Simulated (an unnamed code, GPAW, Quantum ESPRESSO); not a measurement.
# Bands by layer and vacuum level of monolayer T-CdCl2, part 4 of 8

Wanted: the bands by layer, the work function or ionisation potential, and valence spectra of monolayer T-CdCl2. Spin–orbit coupling is left out of the bands unless a step names it.

unnamed code, Quantum ESPRESSO 7.5 and GPAW 26.7.0; DFT, LDA, plane-wave PAW, default files, scalar-relativistic (the session's first sound run).

So far. Step 2 (The crystal that the slab is cut from): At this lattice the functional leaves a pressure of -3.4 GPa, which narrows the bands against the functional's own equilibrium. Step 4 (Bands by layer): The largest force component on a free atom is 0.082 eV/Å. The relaxation held a dispersion term that this run leaves out, so the two needn't agree; the term doesn't enter the levels.

### Step 7. Projected DOS and spectra

Level of this step: DFT, LDA, plane waves, ultrasoft GBRV pseudopotentials, scalar-relativistic (Quantum ESPRESSO).

projwfc.x splits the states by atom and shell, which the spectra need, since each shell has its own cross section.

Input file projwfc.in:

```
&projwfc
  prefix = 'pes'
  outdir = './tmp'
  filpdos = 'pes'
  ngauss = 0
  degauss = 0.00882
  DeltaE = 0.05
  Emin = -32.55
  Emax = 9.45
/
```

Started as:

```sh
> OMP_NUM_THREADS=1 mpirun -n 4 projwfc.x -in projwfc.in > projwfc.out
```

The log of the run:

```text
[banner, memory and clock lines left out]
Program PROJWFC v.7.5 starts

          URL

     ./tmp/pes.save/

     IMPORTANT: XC functional enforced from input :
     Exchange-correlation= PZ
                           (   1   1   0   0   0   0   0)
     Any further DFT definition will be discarded
     Please, verify this is what you really want

     negative rho (up, down):  4.839E-02 0.000E+00

     Gaussian broadening (read from input): ngauss,degauss=   0    0.008820

     Calling projwave ....
     one sub-group per band group will be used

     linear algebra parallelized on   4 procs

  Problem Sizes
  natomwfc =           17
  nx       =            9
  nbnd     =           21
  nkstot   =           34
  npwx     =         1771
  nkb      =           54

     Atomic states used for projection
     (read from pseudopotential files):

     state #   1: atom   1 (Cl ), wfc  1 (l=0 m= 1)
     state #   2: atom   1 (Cl ), wfc  2 (l=1 m= 1)
     state #   3: atom   1 (Cl ), wfc  2 (l=1 m= 2)
     state #   4: atom   1 (Cl ), wfc  2 (l=1 m= 3)
     state #   5: atom   2 (Cd ), wfc  1 (l=2 m= 1)
     state #   6: atom   2 (Cd ), wfc  1 (l=2 m= 2)
     state #   7: atom   2 (Cd ), wfc  1 (l=2 m= 3)
     state #   8: atom   2 (Cd ), wfc  1 (l=2 m= 4)
     state #   9: atom   2 (Cd ), wfc  1 (l=2 m= 5)
     state #  10: atom   2 (Cd ), wfc  2 (l=0 m= 1)
     state #  11: atom   2 (Cd ), wfc  3 (l=1 m= 1)
     state #  12: atom   2 (Cd ), wfc  3 (l=1 m= 2)
     state #  13: atom   2 (Cd ), wfc  3 (l=1 m= 3)
     state #  14: atom   3 (Cl ), wfc  1 (l=0 m= 1)
     state #  15: atom   3 (Cl ), wfc  2 (l=1 m= 1)
     state #  16: atom   3 (Cl ), wfc  2 (l=1 m= 2)
     state #  17: atom   3 (Cl ), wfc  2 (l=1 m= 3)

 k =   0.0000000000  0.0000000000  0.0000000000
==== e(   1) =   -18.26893 eV ====
     psi = 0.405*[#   1]+0.405*[#  14]+0.180*[#  10]+0.004*[#   2]+0.004*[#  15]
          +0.002*[#   5]
    |psi|^2 = 1.000
==== e(   2) =   -17.54993 eV ====
     psi = 0.417*[#   1]+0.417*[#  14]+0.165*[#  11]
    |psi|^2 = 0.999
==== e(   3) =   -11.09993 eV ====
     psi = 0.329*[#   9]+0.313*[#   8]+0.139*[#   6]+0.127*[#   7]+0.023*[#   3]
          +0.023*[#  16]+0.021*[#   4]+0.021*[#  17]
    |psi|^2 = 0.997
==== e(   4) =   -11.09718 eV ====
     psi = 0.330*[#   8]+0.310*[#   9]+0.138*[#   7]+0.130*[#   6]+0.023*[#   4]
          +0.023*[#  17]+0.021*[#   3]+0.021*[#  16]
    |psi|^2 = 0.997
==== e(   5) =   -10.83143 eV ====
     psi = 0.921*[#   5]+0.033*[#   2]+0.033*[#  15]+0.004*[#   1]+0.004*[#  14]
          +0.003*[#  10]
    |psi|^2 = 0.998
==== e(   6) =   -10.57409 eV ====
     psi = 0.510*[#   7]+0.215*[#   8]+0.192*[#   6]+0.080*[#   9]
    |psi|^2 = 0.997
==== e(   7) =   -10.57206 eV ====
     psi = 0.506*[#   6]+0.219*[#   9]+0.192*[#   7]+0.080*[#   8]
    |psi|^2 = 0.997
==== e(   8) =    -7.17479 eV ====
     psi = 0.345*[#   2]+0.345*[#  15]+0.166*[#  10]+0.073*[#   5]+0.034*[#   1]
          +0.034*[#  14]
    |psi|^2 = 0.998
==== e(   9) =    -5.30870 eV ====
     psi = 0.293*[#   4]+0.293*[#  17]+0.183*[#   3]+0.183*[#  16]+0.028*[#  13]
          +0.018*[#  12]
    |psi|^2 = 0.998
==== e(  10) =    -5.29530 eV ====
     psi = 0.291*[#   3]+0.291*[#  16]+0.182*[#   4]+0.182*[#  17]+0.028*[#  12]
          +0.017*[#  13]+0.003*[#   2]+0.003*[#  15]
    |psi|^2 = 0.998
==== e(  11) =    -5.19686 eV ====
     psi = 0.490*[#   2]+0.490*[#  15]+0.009*[#  11]+0.002*[#   3]+0.002*[#  16]

    |psi|^2 = 0.997
==== e(  12) =    -4.61033 eV ====
     psi = 0.385*[#   4]+0.385*[#  17]+0.069*[#   3]+0.069*[#  16]+0.051*[#   8]
          +0.026*[#   7]+0.009*[#   9]+0.005*[#   6]
    |psi|^2 = 0.998
==== e(  13) =    -4.60092 eV ====
     psi = 0.385*[#   3]+0.385*[#  16]+0.069*[#   4]+0.069*[#  17]+0.051*[#   9]
          +0.026*[#   6]+0.009*[#   8]+0.005*[#   7]
    |psi|^2 = 0.998
==== e(  14) =    -0.72296 eV ====
     psi = 0.625*[#  10]+0.109*[#   2]+0.109*[#  15]+0.054*[#   1]+0.054*[#  14]
          +0.003*[#   5]
    |psi|^2 = 0.954
==== e(  15) =     1.27595 eV ====
     psi = 0.762*[#  11]+0.076*[#   1]+0.076*[#  14]+0.006*[#   2]+0.006*[#  15]

    |psi|^2 = 0.925
==== e(  16) =     3.01942 eV ====
     psi = 0.006*[#  10]+0.001*[#   2]+0.001*[#  15]
    |psi|^2 = 0.010
[...]
psi = 0.003*[#  11]
[...]
psi = 0.008*[#  10]+0.002*[#   2]+0.002*[#  15]
[...]
psi = 0.648*[#  13]+0.158*[#  12]+0.016*[#   4]+0.016*[#  17]+0.004*[#   3]
          +0.004*[#  16]
[...]
psi = 0.648*[#  12]+0.158*[#  13]+0.016*[#   3]+0.016*[#  16]+0.004*[#   4]
          +0.004*[#  17]
[...]
psi = 0.014*[#  11]
[...]
k =   0.0000000000  0.1440108383  0.0000000000
[...]
psi = 0.399*[#   1]+0.399*[#  14]+0.142*[#  10]+0.051*[#  13]+0.003*[#   2]
          +0.003*[#  15]+0.001*[#   5]
[...]
psi = 0.423*[#   1]+0.423*[#  14]+0.146*[#  11]+0.004*[#   7]+0.003*[#   8]

[...]
psi = 0.585*[#   9]+0.324*[#   6]+0.043*[#   3]+0.043*[#  16]
[...]
+0.004*[#   2]+0.004*[#  15]+0.002*[#   5]+0.002*[#   1]+0.002*[#  14]

[...]
+0.004*[#  14]+0.002*[#  10]
[...]
+0.002*[#   6]
[...]
+0.045*[#  17]+0.036*[#   1]+0.036*[#  14]+0.004*[#  13]
[...]
+0.014*[#   8]+0.013*[#  10]+0.008*[#   5]+0.006*[#  11]
[...]
psi = 0.463*[#   3]+0.463*[#  16]+0.060*[#  12]+0.010*[#   9]
[...]
+0.004*[#   8]+0.001*[#   7]
[...]
+0.010*[#   2]+0.010*[#  15]+0.004*[#   1]+0.004*[#  14]
[...]
psi = 0.458*[#   3]+0.458*[#  16]+0.046*[#   9]+0.036*[#   6]
[...]
+0.035*[#   4]+0.035*[#  17]+0.024*[#  13]+0.002*[#   5]
[...]
+0.013*[#  13]+0.004*[#   2]+0.004*[#  15]
[...]
psi = 0.002*[#  13]
[...]
+0.004*[#   1]+0.004*[#  14]+0.001*[#   2]+0.001*[#  15]
[...]
+0.003*[#   2]+0.003*[#  15]+0.002*[#  12]
[...]
psi = 0.798*[#  12]+0.028*[#   3]+0.028*[#  16]
[...]
psi = 0.013*[#  11]+0.002*[#  13]
[...]
k =   0.0000000000  0.2880216766  0.0000000000
[...]
+0.002*[#  15]+0.001*[#   4]+0.001*[#  17]+0.001*[#   7]
[...]
+0.006*[#  13]
[...]
k =   0.0000000000 -0.5760433533  0.0000000000
[...]
psi = 0.406*[#   1]+0.405*[#  14]+0.173*[#  13]+0.015*[#  11]
[...]
psi = 0.753*[#   6]+0.166*[#   9]+0.039*[#   3]+0.039*[#  16]
[...]
psi = 0.818*[#   9]+0.180*[#   6]
[...]
+0.029*[#   2]+0.029*[#  15]+0.007*[#   1]+0.007*[#  14]
[...]
+0.098*[#  15]+0.010*[#   1]+0.010*[#  14]
[...]
psi = 0.431*[#   3]+0.431*[#  16]+0.135*[#  12]
[...]
+0.017*[#  13]+0.006*[#   1]+0.006*[#  14]
[...]
+0.022*[#   7]+0.005*[#   5]
[...]
psi = 0.460*[#   3]+0.460*[#  16]+0.065*[#   6]+0.013*[#   9]
[...]
+0.005*[#   1]+0.005*[#  14]+0.001*[#   8]+0.001*[#   7]
[...]
+0.037*[#  15]
[...]
psi = 0.002*[#   2]+0.002*[#  15]+0.001*[#   4]+0.001*[#  17]
[...]
psi = 0.652*[#  12]+0.059*[#   3]+0.059*[#  16]+0.001*[#  11]
[...]
+0.011*[#  15]+0.004*[#   1]+0.004*[#  14]+0.001*[#  12]
[...]
psi = 0.053*[#  10]+0.007*[#   4]+0.007*[#  17]
[...]
psi = 0.006*[#  10]
[...]
k =   0.1250000000 -0.0715339691  0.0000000000
[...]
+0.003*[#   2]+0.003*[#  15]+0.001*[#   5]
[...]
+0.033*[#  17]+0.010*[#   3]+0.010*[#  16]
[...]
+0.004*[#  14]+0.002*[#  10]+0.001*[#   7]
[...]
+0.002*[#   3]+0.002*[#  16]
[...]
+0.008*[#   5]+0.006*[#  11]+0.004*[#   8]
[...]
+0.006*[#  13]+0.002*[#   5]
[...]
psi = 0.001*[#  12]
[...]
psi = 0.013*[#  11]+0.001*[#  12]
[...]
k =   0.1250000000  0.0724768692  0.0000000000
[...]
+0.002*[#   3]+0.002*[#  16]
[...]
psi = 0.013*[#  11]+0.001*[#  12]
[...]
k =   0.1250000000  0.2164877076  0.0000000000
[...]
k =   0.1250000000  0.3604985459  0.0000000000
[...]
k =   0.1250000000 -0.6475773224  0.0000000000
[...]
k =   0.1250000000 -0.5035664840  0.0000000000
[...]
k =   0.1250000000 -0.3595556457  0.0000000000
[...]
k =   0.1250000000 -0.2155448074  0.0000000000
[...]
k =   0.2500000000 -0.1430679381  0.0000000000
[...]
k =   0.2500000000  0.0009429002  0.0000000000
[...]
psi = 0.010*[#  13]+0.010*[#  11]+0.005*[#   3]+0.005*[#  16]
[...]
k =   0.2500000000  0.1449537385  0.0000000000
[...]
k =   0.2500000000  0.2889645768  0.0000000000
[...]
k =   0.2500000000 -0.7191112914  0.0000000000
[...]
psi = 0.002*[#  13]
[...]
k =   0.2500000000 -0.5751004531  0.0000000000
[...]
psi = 0.007*[#  10]
[...]
psi = 0.024*[#  13]+0.011*[#  11]+0.002*[#   4]+0.002*[#  17]
[...]
psi = 0.010*[#  11]+0.006*[#  13]+0.002*[#   3]+0.002*[#  16]
[...]
k =   0.2500000000 -0.4310896148  0.0000000000
[...]
psi = 0.001*[#  13]
[...]
k =   0.2500000000 -0.2870787765  0.0000000000
[...]
k =   0.3750000000 -0.2146019072  0.0000000000
[...]
+0.029*[#  17]+0.010*[#   3]+0.010*[#  16]
[...]
+0.031*[#  12]+0.006*[#   8]+0.002*[#   9]
[...]
+0.015*[#   6]+0.012*[#   8]+0.004*[#   9]
[...]
psi = 0.011*[#  11]+0.006*[#  12]+0.002*[#  13]
[...]
k =   0.3750000000 -0.0705910689  0.0000000000
[...]
+0.002*[#   7]+0.002*[#   8]+0.001*[#   2]+0.001*[#  15]
[...]
+0.003*[#   4]+0.003*[#  17]+0.003*[#   3]+0.003*[#  16]
[...]
+0.004*[#  14]+0.002*[#   5]+0.002*[#   7]+0.002*[#   8]
[...]
+0.002*[#   1]+0.002*[#  14]
[...]
+0.003*[#   4]+0.003*[#  15]+0.003*[#  17]+0.001*[#  10]
[...]
k =   0.3750000000  0.0734197694  0.0000000000
[...]
+0.002*[#   7]+0.002*[#   8]+0.001*[#   2]+0.001*[#  15]
[...]
+0.014*[#  13]+0.003*[#  12]
[...]
+0.002*[#  12]+0.002*[#  14]
[...]
+0.003*[#   4]+0.003*[#  17]+0.003*[#   3]+0.003*[#  16]
[...]
+0.004*[#  14]+0.002*[#   5]+0.002*[#   7]+0.002*[#   8]
[...]
+0.006*[#   2]+0.006*[#  15]
[...]
+0.002*[#   1]+0.002*[#  14]
[...]
+0.003*[#   4]+0.003*[#  15]+0.003*[#  17]+0.001*[#  10]
[...]
k =   0.3750000000  0.2174306077  0.0000000000
[...]
+0.001*[#  15]
[...]
+0.029*[#  17]+0.010*[#   3]+0.010*[#  16]
[...]
+0.004*[#   4]+0.004*[#  17]+0.002*[#   9]
[...]
+0.002*[#  10]
[...]
+0.002*[#  17]
[...]
+0.001*[#   6]
[...]
+0.032*[#  12]+0.006*[#   8]+0.002*[#   9]
[...]
+0.045*[#  17]+0.042*[#  11]+0.006*[#  12]+0.006*[#   5]+0.005*[#   6]
          +0.005*[#   1]+0.005*[#  14]+0.002*[#  13]+0.002*[#   7]+0.001*[#   9]

[...]
+0.013*[#   6]+0.008*[#   8]+0.007*[#   4]+0.007*[#  17]+0.005*[#   7]
          +0.004*[#   5]
[...]
+0.016*[#   6]+0.012*[#   8]+0.004*[#   9]
[...]
psi = 0.617*[#  10]+0.090*[#   3]+0.090*[#  16]+0.030*[#   4]+0.030*[#  17]
          +0.016*[#   2]+0.016*[#  15]+0.008*[#   1]+0.008*[#  14]+0.007*[#  11]
          +0.001*[#  12]
[...]
psi = 0.312*[#  12]+0.273*[#  11]+0.106*[#  13]+0.062*[#   1]+0.062*[#  14]
          +0.034*[#   2]+0.034*[#  15]
    |psi|^2 = 0.883
==== e(  16) =     4.46346 eV ====
     psi = 0.128*[#  11]+0.015*[#   3]+0.015*[#  16]+0.012*[#  12]+0.005*[#   4]
          +0.005*[#  17]+0.004*[#  13]+0.002*[#   1]+0.002*[#  14]+0.001*[#   2]
          +0.001*[#  15]
    |psi|^2 = 0.193
==== e(  17) =     4.52443 eV ====
     psi = 0.015*[#  11]+0.006*[#  12]+0.002*[#  13]
    |psi|^2 = 0.026
==== e(  18) =     5.14332 eV ====
     psi = 0.122*[#  11]+0.051*[#  12]+0.020*[#   3]+0.019*[#  13]+0.020*[#  16]
          +0.015*[#  10]+0.006*[#   4]+0.006*[#  17]+0.004*[#   2]+0.004*[#  15]
          +0.003*[#   1]+0.003*[#  14]
    |psi|^2 = 0.274
==== e(  19) =     5.26415 eV ====
     psi = 0.509*[#  13]+0.183*[#  12]+0.044*[#   4]+0.044*[#  17]+0.013*[#   3]
          +0.013*[#  16]
    |psi|^2 = 0.806
==== e(  20) =     5.30413 eV ====
     psi = 0.168*[#  11]+0.067*[#  12]+0.032*[#  13]+0.030*[#   3]+0.030*[#  16]
          +0.011*[#   2]+0.011*[#  15]+0.009*[#   4]+0.009*[#  17]+0.008*[#   1]
          +0.008*[#  14]+0.004*[#  10]
    |psi|^2 = 0.386
==== e(  21) =     5.56717 eV ====
     psi = 0.022*[#  11]+0.019*[#  10]+0.014*[#  12]+0.006*[#   3]+0.006*[#  16]
          +0.004*[#  13]+0.002*[#   4]+0.002*[#  17]+0.001*[#   2]+0.001*[#  15]

    |psi|^2 = 0.078

 k =   0.3750000000 -0.7906452605  0.0000000000
==== e(   1) =   -17.70423 eV ====
     psi = 0.421*[#   1]+0.421*[#  14]+0.067*[#  13]+0.054*[#  12]+0.014*[#  10]
          +0.010*[#   6]+0.007*[#   9]+0.001*[#  11]
    |psi|^2 = 1.000
==== e(   2) =   -17.61474 eV ====
     psi = 0.444*[#   1]+0.4
```

This step gave:

```yaml
gap_from_the_dos_mesh: 3.878 eV
share_of_occupied_states_in_no_projected_shell: 0.0021 of the occupied states in the window
```

(Part 4 of 8 ends here.)

[Logs are printed without paths, hosts, clocks, repeated set-up lines and the standing remarks that a program may print on its own settings, such as how far it seeks lower states.]

[Hosts, paths, dates, database ids (printed as entryN), source tags and the programs' standing remarks are cut or masked in the printed files.]

[Maps of the electrostatic potential energy from the unnamed code leave out the sawtooth potential of an applied field or a dipole correction, so their vacuum need not be flat; work functions include it.]
